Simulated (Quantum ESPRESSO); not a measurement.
# Arrott plot of CuO at fixed spin moment: Landau coefficients, spin susceptibility and the field at 0.720 μB

## Problem

Tenorite, the monoclinic form of CuO, has two copper and two oxygen atoms in its primitive cell. A density-functional calculation can hold the total spin moment M of this cell at a chosen value and report the field needed to hold it. A few such runs show whether the unpolarised state resists a uniform moment, and whether a short power series can replace further runs.

Five runs, from 0.120 to 0.600 μB, are to be fitted; their moments and fields are the first two columns of the table that opens the fit below. A sixth, at M∗ = 0.720 μB, is withheld. The starting structure came from the Crystallography Open Database. Cell, atomic positions, k-point mesh and smearing are the same at all moments. The smearing is a Fermi–Dirac filling of the levels, with a width that corresponds to electrons far above room temperature. The energy E used throughout is therefore the free energy of these electrons, entropy term included.

| quantity | symbol | value | unit | origin |
| --- | --- | --- | --- | --- |
| withheld moment a cell | M^* | 0.72 | μB | setting of the series |
| moment of the last fitted row | M_l | 0.6 | μB | setting of the series |
| energy there, less that without spin polarisation | E_l | 34.70 | meV | computed [1] |

[1] Computed: Quantum ESPRESSO 7.5, DFT, PBEsol, plane waves with GBRV 1.5 PBEsol potentials, no spin-orbit coupling.

Constants: μ_B = 9.2740×10⁻²⁴ J/T; e = 1.6022×10⁻¹⁹ C.

(a) Derive the relation between field and moment, and its straight-line form.

(b) Find the first two Landau coefficients and judge how straight the line is.

(c) Find the spin susceptibility at small moment.

(d) Predict the holding field and the energy at M∗, with a standard error for the fitted quantity.

## Solution

### From the energy to a straight line

Let M be counted in μB, so that M = N↑ − N↓. At a fixed number of electrons, raising M by dM adds dM/2 electrons of spin up and removes dM/2 of spin down. With separate Fermi levels ε↑ and ε↓, and the smearing width held fixed, the free energy changes by

dE = ε↑ dM/2 − ε↓ dM/2

h = dE/dM = (ε↑ − ε↓)/2

Time reversal turns M into −M and leaves the energy unchanged, so only even powers occur. Measured from the unpolarised state,

E = ½AM² + ¼BM⁴ + ⅙CM⁶ + …

h = AM + BM³ + CM⁵ + …

The approximation is to drop C and all higher terms. Dividing by M, with X = M² and Y = h/M, gives the Arrott form

Y = A + BX

If A is negative, the unpolarised state is unstable. For positive B the line then crosses zero at M₀² = −A/B, where dh/dM = A + 3BM₀² = −2A is positive and the moment is stable. If A is positive, the unpolarised state resists a small uniform moment, and dM/dh = 1/A at M = 0.

### Fitting the five fields

Least squares minimises Σ(Y − A − BX)². Setting the derivative with respect to A to zero gives A = Ȳ − BX̄. With u = X − X̄ and w = Y − Ȳ, the derivative with respect to B then gives Σu(w − Bu) = 0, or B = S_xy/S_xx, where S_xy = Σuw and S_xx = Σu².

Fitted rows; u = X less its mean, w = Y less its mean; the sums of the last two columns are S_xx and S_xy (computed: Quantum ESPRESSO 7.5, DFT, PBEsol, plane waves with GBRV 1.5 PBEsol potentials, no spin-orbit coupling):

| M (μB) | h (meV/μB) | X (μB²) | Y (meV/μB²) | u | w | u² | u·w |
| --- | --- | --- | --- | --- | --- | --- | --- |
| 0.120 | 23.3 | 0.0144 | 194.2 | −0.14400 | 1.30 | 0.020736 | −0.1872 |
| 0.240 | 46.7 | 0.0576 | 194.6 | −0.10080 | 1.70 | 0.010161 | −0.1714 |
| 0.360 | 69.8 | 0.1296 | 193.9 | −0.02880 | 1.00 | 0.000829 | −0.0288 |
| 0.480 | 92.3 | 0.2304 | 192.3 | 0.07200 | −0.60 | 0.005184 | −0.0432 |
| 0.600 | 113.7 | 0.3600 | 189.5 | 0.20160 | −3.40 | 0.040643 | −0.6854 |
| sum |  | 0.7920 | 964.5 |  |  | 0.077553 | −1.1160 |
| mean |  | 0.15840 | 192.90 |  |  |  |  |

B = (−1.1160)/0.077553 = −14.39 meV/μB⁴

A = 192.90 − (−14.39) × 0.15840 = 195.18 meV/μB²

A is positive: this calculated state is paramagnetic with respect to a small uniform moment. B is negative, so it becomes somewhat easier to polarise as the moment grows.

Residuals of the line, Y less (intercept + slope × X) (arithmetic):

| X | Y | line | residual |
| --- | --- | --- | --- |
| 0.0144 | 194.2 | 194.97 | −0.77 |
| 0.0576 | 194.6 | 194.35 | 0.25 |
| 0.1296 | 193.9 | 193.32 | 0.58 |
| 0.2304 | 192.3 | 191.86 | 0.44 |
| 0.3600 | 189.5 | 190.00 | −0.50 |

The scatter s is found by squaring the five residuals, adding them, dividing by 5 − 2 = 3 and taking the root:

s = 0.69 meV/μB²

The residuals are negative at both ends and positive between. Rounding of h to 0.1 meV/μB can shift the first Y by about 0.4 meV/μB², which may account for half of its residual. The bend remains without that row: Y falls with X at about 10 meV/μB⁴ between the second and third rows, and at about 22 between the fourth and fifth. The fitted B is therefore an average slope over the range, not a sharp value of the coefficient at M = 0. As the intercept of this series, A is much firmer, since the first Y differs from it by only half a percent. That measures the fit alone: A may shift with the smearing width or the k-point mesh, and only one of each was used.

### Spin susceptibility

A magnetic induction B_ind acts on the spin moment through h = μB B_ind. Hence dM/dB_ind = μB/(dh/dM), which at small moment is μB/A. Because A comes from smeared levels, the result is the susceptibility at the electronic temperature of the runs, not a value for zero temperature. Dividing μB by e converts J/T to eV/T, and the factor 10³ converts eV to meV:

χ = (9.2740×10⁻²⁴)/(1.6022×10⁻¹⁹) × 10³/195.18 = 2.97×10⁻⁴ μB/T per cell

### Field and energy at the withheld moment

X∗ = 0.7200² = 0.5184 μB²

h∗ = M∗(A + BX∗) = 0.7200 × (195.18 − 14.39 × 0.5184) = 135 meV/μB

Expressed as an induction, this is

B_ind = 135 × 10⁻³ × (1.6022×10⁻¹⁹)/(9.2740×10⁻²⁴) = 2330 T

Such a field is a device of the calculation, not a laboratory condition.

The energy follows by integrating h from the last fitted moment Mₗ:

E∗ = Eₗ + ∫(AM + BM³) dM, from Mₗ to M∗

E∗ = Eₗ + (A/2)(M∗² − Mₗ²) + (B/4)(M∗⁴ − Mₗ⁴)

The quadratic part is 195.18/2 × (0.5184 − 0.6000²) = 15.46 meV. The quartic part is (−14.39)/4 × 0.1391 = −0.5006 meV. Thus

E∗ = 34.70 + 15.46 − 0.5006 = 49.7 meV

For the standard error, write the predicted Y as Ȳ + B(X∗ − X̄). If the rows had independent errors of variance s², Ȳ would have variance s²/n and B would have s²/S_xx. The two are uncorrelated because Σu = 0. Adding the variance s² of the new row gives

σ_pred = s √[1 + 1/n + (X∗ − X̄)²/S_xx]

σ_pred = 0.69 × √(1 + 1/5 + 0.1296/0.077553) = 1.2 meV/μB²

Since the residuals follow a bend, this is a gauge of the extrapolation rather than a strict probability. It contains no share for the choice of smearing width or mesh.

### Comparison with the withheld run

| quantity | this estimate | held against | unit | estimate less reference |
| --- | --- | --- | --- | --- |
| holding field at the withheld moment | 135 | 134 (a) | meV/μB | +1.0 (+0.7 %) |
| energy there, less that without spin polarisation | 49.7 | 49.6 (a) | meV | +0.10 |

(a) Full calculation of the withheld moment, by Quantum ESPRESSO 7.5, DFT, PBEsol, plane waves with GBRV 1.5 PBEsol potentials, no spin-orbit coupling.

The reference is a full calculation with the same functional, smearing and mesh, so it tests the power series, and neither those settings nor the description of CuO. The difference of 1.0 meV/μB in the field, divided by the moment of 0.720 μB, is about 1.4 meV/μB² in Y. That is little more than one standard error, and the field differs by only one unit of its last printed digit. This is agreement. Keeping the last fitted Y of 189.5 meV/μB² unchanged would have missed by more than twice as much, so the slope does improve the prediction.

The energies also agree closely, differing by one unit of the last printed digit. Most of E∗ was already contained in Eₗ; the part actually predicted is the rise of about 15 meV from there, and the difference of 0.10 meV is less than one percent of it.

### How far the line holds

Further members of the series, neither fitted nor withheld (far from the free moment, or at it) (computed: Quantum ESPRESSO 7.5, DFT, PBEsol, plane waves with GBRV 1.5 PBEsol potentials, no spin-orbit coupling):

| M (μB) | h (meV/μB) |
| --- | --- |
| 0.840 | 154.3 |
| 0.960 | 175.0 |
| 1.080 | 197.5 |
| 1.200 | 222.6 |

Dividing these fields by their moments shows that Y stops falling near 1 μB and then rises, by about 3 meV/μB² between the moments 0.960 and 1.200 μB, while the fitted line would continue downward. Higher terms have taken over. A negative B can precede a metamagnetic step, but h increases from each listed moment to the next, and these runs show no sign of one. Smearing can round off such a step, so a narrower width might bring out structure that is absent here.

The larger limit is the electronic state. At low temperature, real tenorite is an antiferromagnetic semiconductor with local moments on copper. Here h falls smoothly towards zero with M, as in a metal; a gap much wider than the smearing would demand a large field for even a small moment. A narrow gap is not excluded by this, because in the first two fitted rows the two Fermi levels lie closer together than the smearing width, which would blur it. Semilocal functionals such as PBEsol are known to miss the strong correlation of the copper d electrons that opens the gap. The positive A excludes only a spontaneous small uniform moment and says nothing against antiferromagnetic order.

### Use of the numbers

The fit can plan further calculations on the same model, with the same smearing and mesh. A run at fixed field, for instance, could start from h∗ to reach a moment near 0.720 μB. With dh/dM about 170 meV/μB² there, an error of 1 meV/μB shifts the moment by only about 0.006 μB. An error several times larger would still give a useful start.

In a magnetometer at 10 T, χ would correspond to about 3.0×10⁻³ μB per cell. That figure should not be used to predict the signal of a tenorite sample, even if a tolerance of tens of percent is allowed. The half-percent firmness of A describes the fit at one smearing width and on one mesh. It bounds neither the change of χ with those settings nor the error for the real antiferromagnet.

Wall times in the study that this comes from, which may hold more runs than are used here (Quantum ESPRESSO's pw.x, SCF, PBEsol, spin-polarised, CuO, 4 atoms, k-mesh 8×8×4, cutoff 544.2 eV): 12 runs, 65 to 96 s each, on 2 MPI ranks of Intel Xeon Platinum 8259CL at 2.50GHz (Skylake/Cascade Lake), shared host.
